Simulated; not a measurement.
# CmBi: which shell does photoemission see at 100 and 9251.7 eV? (PBE)

The valence band of CmBi mixes several shells. Work out by hand which one leads the spectrum's area at each photon energy.

Filled states come from the projected DOS of the program (PBE, plane waves); cross sections σ and asymmetry parameters β are those of free atoms in a Dirac–Hartree–Slater calculation. A shell's area is states × σ × angular factor, which is 1 − β·P₂(cos θ)/2 for unpolarised light, with θ = 90° from the beam and P₂ = -0.500.

**At 100 eV** (states counted from 24.0 eV below the zero; other shells add 0.22 to the products' sum of 17.7):

| shell | filled states a cell | cross section (Mb an electron) | β | angular factor | product | share by hand (%) | share in the simulated spectrum (%) |
| --- | --- | --- | --- | --- | --- | --- | --- |
| Cm 6p | 5.83 | 0.117 | 1.18 | 1.30 | 0.882 | 5 | 5 |
| Cm 5f | 7.19 | 1.34 | 0.48 | 1.12 | 10.8 | 61 | 62 |
| Bi 5d | 9.98 | 0.422 | 1.53 | 1.38 | 5.82 | 33 | 32 |

**At 9251.7 eV** (states counted from 24.0 eV below the zero; other shells add 0.00015 to the products' sum of 0.00138):

```
shell  filled states a cell  cross section (Mb an electron)     β  angular factor   product  share by hand (%)  share in the simulated spectrum (%)
Cm 6p                  5.83                        5.33e-05  1.75            1.44  0.000447                 32                                   32
Cm 5f                  7.19                        1.54e-05  0.86            1.22  0.000135                 10                                   10
Bi 5d                  9.98                        4.94e-05  1.22            1.30  0.000643                 47                                   46
```

Cm 5f leads at 100 eV and Bi 5d at 9251.7 eV. Between the two energies σ of Cm 5f changes by a factor 1.1e-5 and that of Bi 5d by 1.2e-4, so their ratio moves 10-fold in favour of the second. The simulated spectrum uses the same rule on the energy-resolved DOS, so the two share columns agree within a few points.

Only crystals where the two columns agree within 4 points and the lead is clear are worked in this form. Free-atom cross sections ignore the solid's final states, no escape depth or background enters, and the count of states a shell hangs on the projection.

Run time: 16 s on 2 threads of Arm Neoverse V2, shared host (SCF, bands and DOS, PBE, spin-polarised, CmBi, 2 atoms, k-mesh 10×10×10, cutoff 420 eV, dense mesh 18×18×18).

[Logs are printed without paths, hosts, clocks, repeated set-up lines and the standing remarks that a program may print on its own settings, such as how far it seeks lower states.]
